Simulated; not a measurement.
# Wavenumber-dependent static screening in rutile SnO₂ from the valence density and ε∞

Calculations of excitons, and some hybrid functionals, need the screened Coulomb interaction at every wavenumber k. The full dielectric matrix of the random-phase approximation (RPA) is costly, so a model function ε(k) often replaces it. Two such models are worked here for rutile SnO₂: Resta's Thomas-Fermi model of an insulator and a single-pole model. Each needs only the valence density and the dielectric constant ε∞. The first attempt below contains an error, which a check exposes and which is then corrected.

## Screening inside a finite sphere

Put a point charge Ze into a homogeneous electron gas. Let V(r) be the potential energy of an electron, and let e² stand for e²/4πε₀. Thomas-Fermi theory assumes that the local density follows the local kinetic energy at the Fermi level, E_F − (V − A), where A is a constant. To first order,

δn = −g (V − A), with g = dn/dE at E_F.

Poisson's equation, ∇²V = −4πe² δn, becomes

∇²V = q²(V − A), q² = 4πe²g.

In an insulator the screening charge is taken to be complete at a radius R. Beyond it δn = 0 and V = −Ze²/(ε∞r). Continuity of density and potential at R requires V(R) = A = −Ze²/(ε∞R). The inner solution that tends to −Ze²/r at the origin is

V(r) = −(Ze²/r) sinh[q(R − r)]/sinh(qR) − Ze²/(ε∞R).

Its slope at R is Ze²q/[R sinh(qR)], and the outer slope is Ze²/(ε∞R²). Equating them gives

sinh(qR)/(qR) = ε∞.

## The Fourier transform

Write V(r) = −Ze² f(r)/r and V(k) = −4πZe²/[ε(k)k²]. The angular integral leaves

1/ε(k) = k ∫₀^∞ f(r) sin(kr) dr.

Integrating the sinh part by parts twice gives

∫₀ᴿ sinh[q(R − r)] sin(kr) dr = [k sinh(qR) − q sin(kR)]/(q² + k²).

Division by sinh(qR) = ε∞qR turns this into

[k − sin(kR)/(ε∞R)]/(q² + k²).

The constant A contributes

(1/ε∞R) ∫₀ᴿ r sin(kr) dr = sin(kR)/(ε∞Rk²) − cos(kR)/(ε∞k).

The outer region, with a vanishing convergence factor, contributes +cos(kR)/(ε∞k), so the cosines cancel. Adding the parts and multiplying by k,

1/ε(k) = [q² sin(kR)/(ε∞kR) + k²]/(q² + k²).

This tends to 1/ε∞ at small k and to 1 at large k. For ε∞ → ∞ the radius R grows without limit, and the metallic result ε = 1 + q²/k² returns.

## The single-pole model

At high frequency all electrons respond as free ones, which is the content of the f-sum rule. If one excitation energy E_k carries the whole strength,

ε(k,ω) = 1 + (ħω_p)²/[E_k² − (ħω)²],

and the static value is ε − 1 = (ħω_p)²/E_k². Three limits suggest three terms in E_k²:

- k → 0 must give ε∞, which requires (ħω_p)²/(ε∞ − 1).
- A gapless gas at small k must give q²/k², which requires (ħω_p)²k²/q².
- At large k an electron recoils freely, which requires (ħ²k²/2m₀)².

Adding them is an interpolation, not a derivation:

ε = 1 + [1/(ε∞ − 1) + k²/q² + (ħ²k²/2m₀)²/(ħω_p)²]⁻¹.

## Numbers, first attempt

The cell is a measured one. Starting structures of one or more of the runs came from the Crystallography Open Database.

| quantity | symbol | value | unit | origin |
| --- | --- | --- | --- | --- |
| volume of the cell | V | 71.53 | Å³ | from the cell |
| valence electrons in the cell: 2 Sn × 4 + 4 O × 6 (filled d shells not counted) | N | 32 | – | counted from the periodic table |
| origin of the cell | cell | measured (diffraction) | – | structure |
| k-point mesh of the calculation | k | 4×4×6 | – | setting of the run |
| bands in the screening | N_b | 592 | – | computed [1] |
| Kohn-Sham gap on the mesh | E_g | 1.283 | eV | computed [1] |
| RPA dielectric constant on the mesh, mean of the three principal values | ε_∞ | 4.387 | – | computed [1] |
| wavenumber 1 (mean of ∣q+G∣ in a bin) | k_1 | 1.03 | 1/Å | computed [1] |
| wavenumber 2 (mean of ∣q+G∣ in a bin) | k_2 | 1.50 | 1/Å | computed [1] |
| wavenumber 3 (mean of ∣q+G∣ in a bin) | k_3 | 3.49 | 1/Å | computed [1] |

[1] Computed: unnamed code, G0W0 on PBE, plane waves, PAW.

Constants: ħ^2/2m_0 = 3.81 eV Å²; e^2/4πε_0 = 14.4 eV Å; a_B = 0.52918 Å.

The valence density is

n = N/V = 32/71.53 Å³ = 0.4474 Å⁻³.

The plasma energy is

ħω_p = √(8πn e² ħ²/2m₀) = √(8π × 0.4474 Å⁻³ × 14.4 eV Å × 3.81 eV Å²) = 24.84 eV.

The Fermi wavenumber is

k_F = (3π²n)^(1/3) = (3π² × 0.4474 Å⁻³)^(1/3) = 2.366 Å⁻¹.

For q the density of states is needed. A shell in k-space holds 4πk²dk/(2π)³ states per volume. With E = ħ²k²/2m₀ this gives g = m₀k_F/(2π²ħ²), and with a_B = ħ²/(m₀e²),

q² = 2k_F/(πa_B),

q = √(2 × 2.366 Å⁻¹/(π × 0.52918 Å)) = 1.687 Å⁻¹.

## The check and the correction

The ratio q/k_F is now about 0.7, whereas in dense simple metals it is close to one or somewhat above. The higher density here does not explain the gap. Since q² ∝ k_F, the ratio varies only as n^(−1/6), and a density two to three times that of a dense simple metal lowers it by less than a fifth.

The fault lies in g. The Fermi wavenumber came from n = k_F³/(3π²), which places two electrons, one of each spin, in every k-state. The density of states must be the slope of that same n:

g = dn/dE = (k_F²/π²) × m₀/(ħ²k_F) = m₀k_F/(π²ħ²).

The shell count had included one spin only. The correct expression is

q² = 4k_F/(πa_B),

q = √(4 × 2.366 Å⁻¹/(π × 0.52918 Å)) = 2.386 Å⁻¹,

and q/k_F is close to one.

## Numbers, corrected

The function sinh(u)/u rises steadily with u. It lies below ε∞ at u = 3 and above it at u = 4. Halving this interval repeatedly, and keeping the half that contains the crossing, gives

u = qR = 3.395, with the check sinh(3.395)/3.395 = 4.386.

R = u/q = 3.395/2.386 Å⁻¹ = 1.42 Å.

Resta's model then gives, with angles in radians and wavenumbers in Å⁻¹,

1/ε(k₁) = [2.386² × sin(1.03 × 1.42)/(4.387 × 1.03 × 1.42) + 1.03²]/(2.386² + 1.03²) = (0.8821 + 1.03²)/6.754 = 0.288

1/ε(k₂) = [2.386² × sin(1.50 × 1.42)/(4.387 × 1.50 × 1.42) + 1.50²]/(2.386² + 1.50²) = (0.5164 + 1.50²)/7.943 = 0.348

1/ε(k₃) = [2.386² × sin(3.49 × 1.42)/(4.387 × 3.49 × 1.42) + 3.49²]/(2.386² + 3.49²) = (−0.2541 + 3.49²)/17.87 = 0.667

A metal of the same density would screen much more strongly at k₁:

1/ε_TF(k₁) = 1.03²/(2.386² + 1.03²) = 0.157.

In the single-pole model the first number in the inner bracket collects the gap and Thomas-Fermi terms, and the second is the recoil term:

1/ε_pole(k₁) = 1/[1 + 1/(0.4816 + 0.02648)] = 0.337

1/ε_pole(k₂) = 1/[1 + 1/(0.6905 + 0.1191)] = 0.447

1/ε_pole(k₃) = 1/[1 + 1/(2.435 + 3.490)] = 0.856

For k₁, for example, these terms are 1/(4.387 − 1) + (1.03/2.386)² = 0.4816 and (3.81 × 1.03²/24.84)² = 0.02648.

## Against the RPA matrix

The reference is computed, not measured: the diagonal of the static inverse RPA matrix on PBE levels, averaged over bins of wavenumber.

| quantity | estimate | reference | unit | estimate less reference |
| --- | --- | --- | --- | --- |
| Resta's 1/ε at k₁, against the diagonal of the static RPA inverse dielectric matrix, averaged over the bin | 0.288 | 0.399 (a) | – | −0.111 (−28 %) |
| Resta's 1/ε at k₂, against the diagonal of the static RPA inverse dielectric matrix, averaged over the bin | 0.348 | 0.507 (a) | – | −0.159 (−31 %) |
| Resta's 1/ε at k₃, against the diagonal of the static RPA inverse dielectric matrix, averaged over the bin | 0.667 | 0.831 (a) | – | −0.164 (−19.7 %) |
| single-pole model at k₁, same reference | 0.337 | 0.399 (a) | – | −0.0620 (−15.5 %) |
| single-pole model at k₂, same reference | 0.447 | 0.507 (a) | – | −0.0600 (−11.8 %) |
| single-pole model at k₃, same reference | 0.856 | 0.831 (a) | – | +0.025 (+3.0 %) |

(a) Full calculation, as in [1].

Both models show screening fading as k grows. Resta's lets it fade too slowly, and its 1/ε is low by a fifth to nearly a third. The single-pole model stays within about 16 %. Its small miss at k₃ partly reflects a crossing, since the model passes from too much screening to too little between k₂ and k₃.

Towards large k one fault of Resta's model is clear. Thomas-Fermi theory assumes slow variation and makes ε − 1 fall only as k⁻², while the true response falls as k⁻⁴ beyond 2k_F. The recoil term gives the single-pole model this faster fall. Without it the single-pole value at k₃ would drop to about 0.7, close to Resta's. This shows what the term does in that model, not how much of Resta's miss has this cause: k₃ still lies below 2k_F, so the missing gap and local fields may matter there too.

At k₁ and k₂ recoil matters less. There Resta's model treats all counted electrons as a degenerate gas inside the sphere, with no energy cost for exciting them across a gap. That this causes much of the overscreening is argued, not shown. The number of electrons counted is not to blame. At fixed ε∞ the product qR is fixed, so Resta's 1/ε depends only on k/q, with q ∝ n^(1/6). Leaving out the oxygen 2s electrons would lower q by about 5 % and raise 1/ε by no more than about 0.01 at k₁ and k₂.

Local fields also act in the observed direction at k₁ and k₂. They make the diagonal of the inverse matrix larger than the inverse of the diagonal, and a homogeneous model omits this at finite k. Their size is not separated here.

For the single-pole model the electron count does matter, because the recoil term varies as 1/n and the Thomas-Fermi term also falls as n rises. The reference calculation includes the tin 4d electrons, which the count of 32 leaves out. Counting them in full would lower the model's 1/ε at k₃ by about 0.05, more than the present miss. The close agreement at k₃ is therefore no sharper than the choice of which electrons to count.

## The limiting input

For the real crystal, ε∞ is the limiting input only towards long wavelengths. As k → 0, 1/ε varies as 1/ε∞. In both models a 10 % increase in ε∞ lowers 1/ε by between 0.01 and 0.02 at k₁ and by about 0.01 at k₂, and at k₃ the change is below 0.01. An error of roughly 10 % is plausible for an oxide treated with PBE levels, whose gaps are too small, and on a finite mesh. The comparison above cannot reveal it: ε∞ comes from the same calculation as the reference, so the small-k end agrees by construction. In the single-pole model the choice of electrons weighs about as much as such an error at k₁, and more at k₂, whether the oxygen 2s electrons are left out or the tin 4d electrons are added. Each of these changes is smaller than the misses of either model at k₁ and k₂, so there the form of the model limits the agreement with the RPA matrix more than its inputs do.

The band gap itself is no substitute for ε∞. The gap term of the single-pole model corresponds to an average excitation energy of between 13 and 14 eV, far above the Kohn-Sham gap of 1.283 eV.

Wall times in the study that this comes from, which may hold more runs than are used here (PBE, SnO2, 6 atoms, k-mesh 4×4×6, cutoff 420 eV), all on 1 × NVIDIA H100 80GB HBM3 (shared by up to 6 runs) with 3 threads of AMD EPYC 7R13 (Zen 3), shared host:

| run | empty bands | screening cutoff | frequencies | wall time |
| --- | --- | --- | --- | --- |
| G0W0 | 566 | 230 eV | contour deformation | 48 s |
| dielectric response | – | – | – | 35 s |
